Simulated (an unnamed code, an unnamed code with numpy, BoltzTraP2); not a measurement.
## RbLuSe2: Seebeck coefficient, 300 K against p-type doping, fitted and tested on a withheld row

System: RbLuSe2, 1 Rb, 1 Lu and 2 Se in the cell, space group R-3m. Cell as run: a = 8.194, b = 8.194, c = 8.194 Å, angles 28.9, 28.9, 28.9°, 4 atoms. From the study “Band extrema and thermoelectric coefficients of RbLuSe2”.

Method: DFT PBEsol, scalar-relativistic, plane waves, PAW (unnamed code). Settings shared by all rows: cutoff 420 eV. Semilocal functionals usually give gaps that are too small, and light masses that are too light along with them. Spin–orbit coupling is left out, which can shift and split bands of the heavier elements.

Boltzmann transport in rigid bands with a constant relaxation time, without phonon drag. Mean of the diagonal.

Computed values, one withheld:

| p-type doping (cm⁻³) | Seebeck coefficient, 300 K (μV/K) |
| --- | --- |
| 1.000e17 | 716.2 |
| 1.000e18 | 518.0 |
| 3.000e18 | 423.9 |
| 1.000e19 | ? |
| 3.000e19 | 232.7 |
| 1.000e20 | 143.6 |
| 3.000e20 | 73.5 |
| 1.000e21 | 24.7 |

Choose a law, fit it, and give the withheld Seebeck coefficient, 300 K (p-type doping = 1.000e19 cm⁻³).

**Law.** For a non-degenerate semiconductor the Seebeck coefficient moves by (k/e) ln 10 = 198 μV/K for each decade of carriers, a straight line in log10 n. Only rows with |S| over 200 μV/K (a picked bound, near the onset of degeneracy) and past any maximum of |S| are used. In symbols, S = c0 + c1 log10 n, with Seebeck coefficient, 300 K in μV/K.

**Fit.** Least squares on 4 rows: the means are 18.2385 for log10 n and 472.7 for the value; the sums about the means are Sxx = 3.18153 and Sxy = -621.258. So c1 = Sxy/Sxx = -195.27 and c0 = 472.7 − c1 × 18.2385 = 4034.13.

| p-type doping (cm⁻³) | log10 n | computed | fit | computed − fit |
| --- | --- | --- | --- | --- |
| 1.000e17 | 17 | 716.2 | 714.54 | 1.66 |
| 1.000e18 | 18 | 518.0 | 519.27 | -1.27 |
| 3.000e18 | 18.477 | 423.9 | 426.13 | -2.23 |
| 3.000e19 | 19.477 | 232.7 | 230.86 | 1.84 |

The slope is -195 μV/K a decade, 98 % of the non-degenerate 198.

**Prediction.** At p-type doping = 1.000e19 cm⁻³, log10 n = 19, so the law predicts 324.00 μV/K. The computed value is 322.1 μV/K, 1.90 below the prediction (0.6 % of it). The row lies between fitted rows, so this is an interpolation. The miss is about equal to the rms residual of the fit, 1.78.

Measured cost of this study's runs, whether or not they are used above (unnamed code, PBEsol, RbLuSe2, 4 atoms, cutoff 420 eV), all on 2 threads of Intel Xeon 6975P-C (Granite Rapids), shared host:

| run | k-mesh | dense mesh | runs | wall time |
| --- | --- | --- | --- | --- |
| SCF | 6×6×6 | – | 1 | 2.7 s |
| cell relaxation | 9×9×9 | – | 2 | 23 to 34 s each |
| SCF, dense-mesh levels and bands, from a saved state | 9×9×9 | 18×18×18 | 1 | 40 s |
| SCF and states at listed k-points, from a saved state | 9×9×9 | – | 1 | 14 s |

[Hosts, paths, dates, database ids (printed as entryN), source tags and the programs' standing remarks are cut or masked in the printed files.]
